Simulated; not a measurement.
## The vacancy V_O (site 2) in B2O3 (Cmc2_1) at charge 0

Wanted: the geometry of V_O (site 2) at charge 0 in B2O3 (Cmc2_1), and the states that it brings. We take a cell of 40 host atoms with 1 O taken out.

Program: an electronic-structure code. Level of theory: plane-wave PAW DFT, PBEsol and HSE06; relaxation and single points of a defect supercell. Results are calculated unless marked as measured.

### Step 1. Set-up

The cell holds 39 atoms: 16 B and 23 O. Its edges and angles: a = 6.203 Å, b = 8.851 Å, c = 9.090 Å, α = 40.4°, β = 67.7°, γ = 71.9°. It derives from B2O3 (space group Cmc2_1). Nearest the centre at fractional (0.371, 0.711, 0.499): B3 at 1.50 Å, B10 at 1.51 Å, B6 at 1.51 Å, O22 at 2.37 Å, O38 at 2.39 Å, O37 at 2.39 Å, O35 at 2.40 Å, O32 at 2.40 Å.

The host's dielectric constants go in as inputs: (3.12, 2.97, 3.02) for the electrons alone, (6.32, 6.24, 6.26) with the ions, from a response run on this crystal (DFPT, PBEsol) at that run's own cell.

The cell's shortest repeat is 6.2 Å.

### Step 2. The atoms on their starting sites, PBEsol

This run solves the electrons self-consistently at fixed geometry.

The input, q0.ideal/input.yaml:

```yaml
crystal:
  lattice:
    - [0.0, -4.62425029, -4.13440522]
    - [7.82613652, 0.0, -4.13440522]
    - [7.82613652, -4.62425029, 0.0]
  atoms:
    - { symbol: B, position: [0.05418, 0.378129, 0.287008] }
    - { symbol: B, position: [0.05418, 0.378129, 0.787008] }
    - { symbol: B, position: [0.55418, 0.878129, 0.287008] }
    - { symbol: B, position: [0.55418, 0.878129, 0.787008] }
    - { symbol: B, position: [0.128129, 0.80418, 0.030683] }
    - { symbol: B, position: [0.128129, 0.80418, 0.530683] }
    - { symbol: B, position: [0.628129, 0.30418, 0.030683] }
    - { symbol: B, position: [0.628129, 0.30418, 0.530683] }
    - { symbol: B, position: [0.462992, 0.469317, 0.19582] }
    - { symbol: B, position: [0.462992, 0.469317, 0.69582] }
    - { symbol: B, position: [0.962992, 0.969317, 0.19582] }
    - { symbol: B, position: [0.962992, 0.969317, 0.69582] }
    - { symbol: B, position: [0.219317, 0.212992, 0.121871] }
    - { symbol: B, position: [0.219317, 0.212992, 0.621871] }
    - { symbol: B, position: [0.719317, 0.712992, 0.121871] }
    - { symbol: B, position: [0.719317, 0.712992, 0.621871] }
    - { symbol: O, position: [0.127588, 0.372402, 0.127598] }
    - { symbol: O, position: [0.127588, 0.372402, 0.627598] }
    - { symbol: O, position: [0.627588, 0.872402, 0.127598] }
    - { symbol: O, position: [0.627588, 0.872402, 0.627598] }
    - { symbol: O, position: [0.122402, 0.877588, 0.122412] }
    - { symbol: O, position: [0.122402, 0.877588, 0.622412] }
    - { symbol: O, position: [0.622402, 0.377588, 0.122412] }
    - { symbol: O, position: [0.622402, 0.377588, 0.622412] }
    - { symbol: O, position: [0.460547, 0.120849, 0.169746] }
    - { symbol: O, position: [0.460547, 0.120849, 0.669746] }
    - { symbol: O, position: [0.960547, 0.620849, 0.169746] }
    - { symbol: O, position: [0.960547, 0.620849, 0.669746] }
    - { symbol: O, position: [0.370849, 0.710547, 0.498859] }
    - { symbol: O, position: [0.370849, 0.710547, 0.998859] }
    - { symbol: O, position: [0.870849, 0.210547, 0.498859] }
    - { symbol: O, position: [0.870849, 0.210547, 0.998859] }
    - { symbol: O, position: [0.080254, 0.001141, 0.289453] }
    - { symbol: O, position: [0.080254, 0.001141, 0.789453] }
    - { symbol: O, position: [0.580254, 0.501141, 0.289453] }
    - { symbol: O, position: [0.580254, 0.501141, 0.789453] }
    - { symbol: O, position: [0.251141, 0.330254, 0.379151] }
    - { symbol: O, position: [0.251141, 0.330254, 0.879151] }
    - { symbol: O, position: [0.751141, 0.830254, 0.379151] }
    - { symbol: O, position: [0.751141, 0.830254, 0.879151] }
  supercell: [1, 1, 1]
  defects: [{ vacancy: 28 }]
basis:
  ecutwfc: 420
  xc_grid: 2
hamiltonian:
  xc: pbesol
kpoints:
  mp_grid: { grid: [1, 1, 1] }
scf:
  occupations: { method: fermi_dirac, width: 0.01 }
  max_iter: 80
output:
  forces: true
  charged_corrections:
    epsilon: [3.12, 2.97, 3.02]
    static_epsilon: [6.32, 6.24, 6.26]
    defect_position: [0.370849, 0.710547, 0.498859]
  eigenvalues: true
checkpoint:
  write: "../q0.ideal.run"
  compress: false
  write_wavefunctions: false
  write_every: 100000
```

Started as:

```sh
$ dft run input.yaml --threads 4 --pin off --max-ram 9420MiB --backend cpu --events-out ev --progress --plain --runs-dir out
```

Numbers of over 12 decimals in the logs are rounded to 6 here.

What it wrote:

```text
[... repeated set-up lines and file paths are left out, and long positions are rounded to six places ...]
Engine: dft, aarch64-unknown-linux-gnu
Pseudopotentials: kind: paw
Pseudopotential: B, paw, valence charge 3, recommended cutoff 420 eV (normal), B.paw
Pseudopotential: O, paw, valence charge 6, recommended cutoff 420 eV (normal), O.paw
Functional definition: PBEsol
  exchange = pbesol_x
  correlation = pbesol_c
Crystal: 39 atoms, lattice volume = 299.248 Å³
Basis set: ecut = 420 eV, 5865 PW (Γ), exchange–correlation on 90×120×128 points (8 copies of the dense FFT grid, shifted against one another)
Bands: 132, of which v1, the nominal top of the filled ones, is band 93 counted from 1 (92 counted from 0)
Symmetry: 1 space group operations
Space group: P1 (ITA 1), of the structure as read, at distance tolerance 6.7e-5 Å
k-points: 1
Non-local potential: B, projectors of the file, l = 0: 2, l = 1: 2, l = 2: 1
Non-local potential: O, projectors of the file, l = 0: 2, l = 1: 2, l = 2: 1
PAW form: soft (Blöchl's): semilocal exchange-correlation on the pseudo side does not see the compensation charge
PAW frozen core: B, regenerated for the run's functional, and the local potential with it (the file was generated under x = pbe(κ = 0.804, μ = 0.219515), c = pbe(β = 0.066725))
PAW frozen core: O, regenerated for the run's functional, and the local potential with it (the file was generated under x = pbe(κ = 0.804, μ = 0.219515), c = pbe(β = 0.066725))
PAW one-centre angular grid: B, 110 points (default); XC on 64 Gauss nodes
PAW one-centre angular grid: O, 110 points (default); XC on 64 Gauss nodes
Initial density: superposition of atomic densities (neutral atoms: chi_scale 0, normalization atom), corrected by the library's trained network
Initial wavefunctions: pseudopotential atomic-orbital guess
Functional: x = pbesol(κ = 0.804, μ = 0.123457), c = pbesol(β = 0.046)
SCF iter   1: F=—  HF=-15374.278349 eV  |F-HF|=—  |Δ(HF+E_count)|=         —  Δρ=1.24e-2  dr2=6.33e-1  ethr=1.77e-3  ⟨swp⟩=7.0  Hψ=572  notcnv=0  defer=8
preconditioner: auto → Resta (q_TF=auto, 2.520 Å⁻¹)  ε∞=3.4  [insulator: Δε(μ)=4.586 eV  Ē_g=18.856 eV  σ=0.010 eV  W_gap=1.00  n_scr=86 (ndim 8)  ℏωp=29.3 eV  f_vac=0.040  D(μ)=0.00/eV (n_scr^D=0)  ε∞_Penn≈3.4]
SCF iter   2: F=—  HF=-15374.105769 eV  |F-HF|=—  |Δ(HF+E_count)|=   1.73e-1  Δρ=3.81e-3  dr2=9.97e-2  ethr=3.40e-4  ⟨swp⟩=3.0  Hψ=244  notcnv=0  defer=35
SCF iter   3: F=—  HF=-15374.074744 eV  |F-HF|=—  |Δ(HF+E_count)|=   3.10e-2  Δρ=1.75e-3  dr2=1.69e-2  ethr=5.36e-5  ⟨swp⟩=4.0  Hψ=174  notcnv=0  defer=10
automatic band count: iteration 3 solves 107 bands in place of 132: the levels show a gap, and the empty bands left out lie too high to hold charge; the band table lists the bands solved (type scf.n_extra_bands for more)
SCF iter   4: F=—  HF=-15374.068595 eV  |F-HF|=—  |Δ(HF+E_count)|=   6.15e-3  Δρ=5.12e-4  dr2=7.37e-4  ethr=9.08e-6  ⟨swp⟩=5.0  Hψ=243  notcnv=0  defer=10
SCF iter   5: F=—  HF=-15374.068555 eV  |F-HF|=—  |Δ(HF+E_count)|=   4.01e-5  Δρ=2.68e-4  dr2=1.57e-4  ethr=3.96e-7  ⟨swp⟩=2.0  Hψ=188  notcnv=0  defer=10
SCF iter   6: F=—  HF=-15374.068532 eV  |F-HF|=—  |Δ(HF+E_count)|=   2.37e-5  Δρ=6.57e-5  dr2=1.20e-5  ethr=8.45e-8  ⟨swp⟩=2.0  Hψ=175  notcnv=0  defer=10
SCF iter   7: F=—  HF=-15374.068620 eV  |F-HF|=—  |Δ(HF+E_count)|=   8.86e-5  Δρ=1.50e-5  dr2=8.00e-7  ethr=6.43e-9  ⟨swp⟩=2.0  Hψ=173  notcnv=0  defer=10
SCF iter   8: F=—  HF=-15374.068621 eV  |F-HF|=—  |Δ(HF+E_count)|=   5.55e-7  Δρ=9.40e-6  dr2=2.08e-7  ethr=5.38e-11  ⟨swp⟩=13.0  Hψ=535  notcnv=0
SCF iter   9: F=-15374.068621 eV  HF=-15374.068621 eV  |F-HF|=3.15e-9  |Δ(HF+E_count)|=   2.15e-9  Δρ=2.27e-6  dr2=1.32e-8  ethr=5.38e-11  ⟨swp⟩=5.0  Hψ=365  notcnv=0
SCF 1 converged in 9 iterations: F = -15374.068621 eV  dr2 = 1.32e-8
  greatest PAW one-centre occupation: 0.862 electrons in one spin orbital (limit 2), on the O atom at site 23 (counted from 0), in its partial waves of l = 0
SCF converged after 9 iterations
Free energy (F): -15374.068621 eV
Harris-Foulkes:  -15374.068621 eV  (|F-HF|=3.15e-9)
Internal energy: -15374.068621 eV  (E = F + TS)
E sigma→0 (E₀):  -15374.068621 eV
Fermi energy:    9.513514 eV
--- Per-component energies (eV) ---
  E_band       = -475.478217
  E_kinetic    = 4857.388360
  E_local      = -9642.684769  (includes V_loc(G=0)·N_el)
  E_nonlocal   = 1296.037106
  E_hartree    = 3327.973561
  E_xc         = -2178.588177
  E_vxc        = -2749.555453  (∫ρ·V_xc dr)
  E_paw        = -4735.438265  (= ΣΔE_a)
  E_vpaw       = -892.670610  (= ΣTr[D̂ρ^β])
  E_aug_tail   = 0.059212  (compensation charges beyond the density's cutoff)
  E_ewald      = -8299.862645
  E_core_change = 1.046997  (= ΣΔE_core)
  E_smearing   = -0.000000  (= −TS)
  E_closure    = -0.000000  (closes the sum)
  Σ components = -15374.068621   (vs F -15374.068621, Δ=0.00e0)
--- Forces (eV/Å), atoms counted from 1 ---
  atom   1  B     -0.09314092     0.05835660    -0.08243284
  atom   2  B     -0.02645926     0.06968862    -0.15303194
  atom   3  B      0.34602835    -0.31225177     0.77198300
  [... 2 atoms left out ...]
  atom   6  B     -0.06634378    -0.44747671    -0.34017185
  [... 3 atoms left out ...]
  atom  10  B      0.13929678     0.32316953    -0.69188725
  [... 11 atoms left out ...]
  atom  22  O     -0.76114989    -0.03623721     0.01193694
  [... 1 atom left out ...]
  atom  24  O      0.31780422     0.37903351     0.10579448
  atom  25  O     -0.07144367     0.00452506     0.20950399
  [... 6 atoms left out ...]
  atom  32  O     -0.25561585    -0.31476625     0.12386964
  [... 2 atoms left out ...]
  atom  35  O     -0.25843483     0.81587382    -0.10367567
  [... 1 atom left out ...]
  atom  37  O     -0.14560220     0.26608362    -0.43086025
  atom  38  O      0.17552466     0.17557325     0.31053860
  [... 1 atom left out ...]
  max |Σ_I F_I| component: 1.07e-5 eV/Å
--- Band table (eV) ---
  k-point 0: bands = ["-16.4730", "-15.9709", "-14.5913", "-14.5843", [... 99 left out ...] "15.2818", "15.4232", "15.5329", "15.7471"]
```

Wall time 2.8 s (4 threads of Arm Neoverse V1, shared host); peak memory 0.45 GiB; 7.1 s of CPU time.

### Step 3. Relaxation

Each atom starts 0.05 Å or so off its site in a random direction.

q0.relax/input.yaml, as its differences from q0.ideal/input.yaml of step 2:

```diff
@@ -56,3 +56,3 @@
 scf:
-  occupations: { method: fermi_dirac, width: 0.01 }
+  occupations: { method: fixed }
   max_iter: 80
@@ -64,7 +64,10 @@
     defect_position: [0.370849, 0.710547, 0.498859]
-  eigenvalues: true
+relax:
+  f_tol: 0.02
+  max_steps: 60
+  random_displacement: { amplitude: 0.05, seed: 25 }
 checkpoint:
-  write: "../q0.ideal.run"
+  write: "../q0.relax.run"
   compress: false
-  write_wavefunctions: false
+  write_wavefunctions: true
   write_every: 100000
```

What it wrote:

```text
[...]
Crystal: 39 atoms, lattice volume = 299.248 Å³
Basis set: ecut = 420 eV, 5865 PW (Γ), exchange–correlation on 90×120×128 points (8 copies of the dense FFT grid, shifted against one another)
Bands: 132, of which v1, the nominal top of the filled ones, is band 93 counted from 1 (92 counted from 0)
Symmetry: 1 space group operations
k-points: 1
[...]
SCF iter   1: F=—  HF=-15372.768089 eV  |F-HF|=—  |Δ(HF+E_count)|=         —  Δρ=1.18e-2  dr2=4.94e-1  ethr=1.77e-3  ⟨swp⟩=5.0  Hψ=441  notcnv=0  defer=37
[...]
SCF iter   6: F=-15372.610733 eV  HF=-15372.610729 eV  |F-HF|=4.03e-6  |Δ(HF+E_count)|=   2.32e-5  Δρ=5.54e-5  dr2=8.37e-6  ethr=5.38e-9  ⟨swp⟩=3.0  Hψ=498  notcnv=0
SCF 1 converged in 6 iterations: F = -15372.610733 eV  dr2 = 8.37e-6
[...]
relax step   1: F+E_penalty+E_count = -15372.61073313 eV  Δ(F+E_penalty+E_count) = +0.000e0 eV  max|allowed force component| = 2.562e0 eV/Å  Δτ_max = 0.0000 Å  (6 SCF iters, dr2 threshold 1.00e-5 eV, accepted)
[...]
relax step   2: F+E_penalty+E_count = -15373.82561420 eV  Δ(F+E_penalty+E_count) = -1.215e0 eV  max|allowed force component| = 1.498e0 eV/Å  Δτ_max = 0.1159 Å  (6 SCF iters, dr2 threshold 1.00e-4 eV, accepted)
relax step   3: F+E_penalty+E_count = -15374.25941414 eV  Δ(F+E_penalty+E_count) = -4.338e-1 eV  max|allowed force component| = 5.859e-1 eV/Å  Δτ_max = 0.1322 Å  (6 SCF iters, dr2 threshold 1.00e-4 eV, accepted)
relax step   4: F+E_penalty+E_count = -15374.32586835 eV  Δ(F+E_penalty+E_count) = -6.645e-2 eV  max|allowed force component| = 2.245e-1 eV/Å  Δτ_max = 0.0417 Å  (5 SCF iters, dr2 threshold 5.25e-5 eV, accepted)
relax step   5: F+E_penalty+E_count = -15374.34026620 eV  Δ(F+E_penalty+E_count) = -1.440e-2 eV  max|allowed force component| = 1.302e-1 eV/Å  Δτ_max = 0.0372 Å  (5 SCF iters, dr2 threshold 7.40e-6 eV, accepted)
relax step   6: F+E_penalty+E_count = -15374.34172695 eV  Δ(F+E_penalty+E_count) = -1.461e-3 eV  max|allowed force component| = 1.276e-1 eV/Å  Δτ_max = 0.0172 Å  (5 SCF iters, dr2 threshold 2.49e-6 eV, accepted)
relax step   7: F+E_penalty+E_count = -15374.34294335 eV  Δ(F+E_penalty+E_count) = -1.216e-3 eV  max|allowed force component| = 1.937e-2 eV/Å  Δτ_max = 0.0080 Å  (4 SCF iters, dr2 threshold 5.48e-6 eV, accepted)
[...]
relax step   8: F+E_penalty+E_count = -15374.34294352 eV  Δ(F+E_penalty+E_count) = -1.618e-7 eV  max|allowed force component| = 1.936e-2 eV/Å  Δτ_max = 0.0000 Å  (3 SCF iters, accepted)
NSCF: frozen V_eff on 1 k-points
the band table was solved once a step of the walk had ended and its energy, with any forces and stress, was formed, with the checks that follow a solve (766 applications of the Hamiltonian). They found nothing against the state; [...]
SCF converged after 3 iterations
Free energy (F): -15374.342944 eV
[...]
Internal energy: -15374.342944 eV  (E = F + TS)
E sigma→0 (E₀):  -15374.342944 eV
Fermi energy:    6.602978 eV
[...]
--- Forces (eV/Å), atoms counted from 1 ---
  atom   1  B      0.00114599     0.00147772    -0.00268836
  atom   2  B     -0.00213172     0.00767432     0.00367729
  atom   3  B      0.01367689    -0.00465839    -0.00600885
  atom   4  B      0.00484008    -0.00306250    -0.00089849
  atom   5  B     -0.00122316     0.00238659     0.00112201
  atom   6  B      0.00575871     0.01935462     0.00363315
  atom   7  B      0.00359704    -0.00053811     0.00102419
  atom   8  B     -0.00799232     0.00220662    -0.00470654
  atom   9  B     -0.00004114     0.00086090    -0.00054104
  atom  10  B      0.00663842    -0.00932479    -0.00363628
  atom  11  B     -0.00923320     0.00672026    -0.00299560
  atom  12  B      0.00696744     0.00185769     0.00519257
  atom  13  B      0.00049309    -0.00286371     0.00394381
  atom  14  B     -0.00038285     0.00185671     0.00669845
  atom  15  B     -0.00492101    -0.00022606     0.00147517
  atom  16  B     -0.00042563     0.00704268    -0.00056442
  atom  17  O     -0.00109405     0.00257921    -0.00091196
  atom  18  O      0.00172733    -0.00093183    -0.00173175
  atom  19  O     -0.00702905     0.00442927    -0.00137748
  atom  20  O     -0.00182051    -0.00290088     0.00145802
  atom  21  O      0.00507951    -0.00051255     0.00257156
  atom  22  O     -0.01386444    -0.00647218    -0.00274783
  atom  23  O      0.00205545     0.00016758    -0.00016195
  atom  24  O      0.00141048     0.00702690    -0.00520719
[...]
atom  32  O     -0.00042697    -0.00888342    -0.00003748
  atom  33  O     -0.00037119    -0.00118543    -0.00372913
  atom  34  O      0.00010244    -0.00110724     0.00099665
  atom  35  O      0.00058826    -0.00196553    -0.00271197
  atom  36  O     -0.00194317    -0.00150964     0.00160955
  atom  37  O      0.00076729    -0.00370365    -0.00508962
  atom  38  O     -0.00241794    -0.00512875     0.00495682
  atom  39  O      0.00062942     0.00270025     0.00119825
  max |Σ_I F_I| component: 4.16e-5 eV/Å
--- Band table (eV) ---
[...]
--- Relaxed structure (8 steps of the walk, 8 accepted, 0 SCFs on fresh bases) ---
  F+E_penalty+E_count = -15374.34294352 eV   max|allowed force component| = 1.936e-2 eV/Å
  atoms:
    - { symbol: B, position: [0.052813, 0.376465, 0.289276] }
    - { symbol: B, position: [0.057578, 0.383557, 0.781486] }
    - { symbol: B, position: [0.538733, 0.865554, 0.307637] }
    - { symbol: B, position: [0.555322, 0.877706, 0.790115] }
    - { symbol: B, position: [0.127231, 0.801855, 0.032850] }
    - { symbol: B, position: [0.140454, 0.805542, 0.525607] }
    - { symbol: B, position: [0.629295, 0.302735, 0.030537] }
    - { symbol: B, position: [0.626067, 0.305113, 0.530919] }
    - { symbol: B, position: [0.463518, 0.466794, 0.196250] }
    - { symbol: B, position: [0.463134, 0.489553, 0.680742] }
    - { symbol: B, position: [0.961780, 0.971416, 0.194076] }
    - { symbol: B, position: [0.965175, 0.966709, 0.697979] }
    - { symbol: B, position: [0.222191, 0.217182, 0.117381] }
    - { symbol: B, position: [0.220056, 0.212047, 0.622495] }
    - { symbol: B, position: [0.714501, 0.708825, 0.129577] }
    - { symbol: B, position: [0.723010, 0.717619, 0.618785] }
    - { symbol: O, position: [0.122507, 0.370384, 0.130683] }
    - { symbol: O, position: [0.127091, 0.371734, 0.626925] }
    - { symbol: O, position: [0.606442, 0.852845, 0.153559] }
    - { symbol: O, position: [0.633220, 0.872239, 0.631005] }
    - { symbol: O, position: [0.116845, 0.876440, 0.123847] }
    - { symbol: O, position: [0.126011, 0.876206, 0.621033] }
    - { symbol: O, position: [0.622000, 0.377865, 0.119955] }
    - { symbol: O, position: [0.614512, 0.394751, 0.608490] }
    - { symbol: O, position: [0.458972, 0.122257, 0.167801] }
    - { symbol: O, position: [0.459855, 0.119960, 0.673873] }
    - { symbol: O, position: [0.958747, 0.619180, 0.173578] }
    - { symbol: O, position: [0.969036, 0.625598, 0.661492] }
    - { symbol: O, position: [0.370949, 0.709194, 1.000802] }
    - { symbol: O, position: [0.870714, 0.208356, 0.503865] }
    - { symbol: O, position: [0.872621, 0.214400, 0.995464] }
    - { symbol: O, position: [0.090306, -0.000715, 0.284758] }
    - { symbol: O, position: [0.081827, -0.001156, 0.790672] }
    - { symbol: O, position: [0.582670, 0.495208, 0.290023] }
    - { symbol: O, position: [0.580554, 0.509872, 0.781122] }
    - { symbol: O, position: [0.252600, 0.326880, 0.380306] }
    - { symbol: O, position: [0.253598, 0.344728, 0.867877] }
    - { symbol: O, position: [0.745081, 0.837103, 0.379445] }
    - { symbol: O, position: [0.751153, 0.831510, 0.882929] }
```

The job ended after 10 s (4 threads; peak memory 0.47 GiB).

Relaxation path:

```tsv
step	energy less that of the first step (eV)	largest force component (eV/Å)
1	0.0000	2.5616
2	-1.2149	1.4979
3	-1.6487	0.5859
4	-1.7151	0.2245
5	-1.7295	0.1302
6	-1.7310	0.1276
7	-1.7322	0.0194
8	-1.7322	0.0194
```

The atoms that moved most (Å, from the sites as typed, ahead of the random displacement, the mean shift of all atoms taken out):

```tsv
atom	dx	dy	dz	length
O19	0.044	-0.023	0.170	0.177
B3	0.057	-0.025	0.117	0.133
B10	0.035	0.068	-0.083	0.113
O24	0.020	0.100	-0.037	0.108
O37	0.019	0.040	-0.069	0.082
B6	-0.035	-0.034	-0.055	0.074
O32	-0.057	-0.026	-0.032	0.070
O28	-0.033	-0.002	-0.053	0.063
```

The relaxed structure:

```xyz
39
Lattice="0.0000 -4.6243 -4.1344 7.8261 0.0000 -4.1344 7.8261 -4.6243 0.0000" Properties=species:S:1:pos:R:3 pbc="T T T"
B     5.2102   -1.5819   -1.7748
B     9.1178   -3.8800   -1.8238
B     9.1816   -3.9138   -5.8059
B    13.0526   -6.2216   -5.9247
B     6.5325   -0.7403   -3.8412
B    10.4178   -3.0800   -3.9111
B     2.6082   -3.0512   -3.8534
B     6.5429   -5.3502   -3.8499
B     5.1891   -3.0509   -3.8463
B     9.1589   -5.2896   -3.9388
B     9.1213   -5.3450   -7.9926
B    13.0281   -7.6908   -7.9872
B     2.6183   -1.5703   -1.8165
B     6.5312   -3.8962   -1.7865
B     6.5614   -3.9032   -5.8846
B    10.4589   -6.2048   -5.9561
O     3.9214   -1.1708   -2.0378
O     7.8156   -3.4868   -2.0623
O     7.8763   -3.5144   -6.0333
O    11.7646   -5.8461   -6.2242
O     7.8284   -1.1130   -4.1066
O    11.7176   -3.4545   -4.1436
O     3.8960   -3.4310   -4.1338
O     7.8515   -5.6555   -4.1727
O     2.2700   -2.8984   -2.4030
O     6.2126   -5.2426   -2.3972
O     6.2042   -5.2362   -6.5238
O    10.0729   -7.5400   -6.5929
O    13.3827   -6.3433   -4.4657
O     5.5739   -6.3564   -4.4613
O     9.4686   -8.6385   -4.4942
O     2.2230   -1.7344   -0.3704
O     6.1789   -4.0347   -0.3335
O     6.1453   -4.0356   -4.4564
O    10.1035   -6.2967   -4.5083
O     5.5345   -2.9267   -2.3958
O     9.4900   -5.1860   -2.4737
O     9.5209   -5.2001   -6.5414
O    13.4174   -7.5564   -6.5434
```

The largest force component ends at 0.0194 eV/Å, within the tolerance of 0.02 eV/Å. The energy fell by 1.73 eV, counted from the randomly displaced start.

The atoms nearest to the centre after the run:

```tsv
atom	distance (Å)
B3	1.369
B10	1.409
B6	1.452
O19	2.285
O37	2.312
O24	2.315
O22	2.346
O32	2.361
O35	2.363
O28	2.375
O38	2.383
```

(Part 1 of 2 ends here.)

[Logs are printed without paths, hosts, clocks, repeated set-up lines and the standing remarks that a program may print on its own settings, such as how far it seeks lower states.]

[Hosts, paths, dates, database ids (printed as entryN), source tags and the programs' standing remarks are cut or masked in the printed files.]

[A defect's name tells the site on which it was built; relaxed atoms can leave that site.]

[For some hosts the program warned that the k-mesh of the response run may be too coarse for force constants and the static dielectric constant; such warnings are not shown here.]
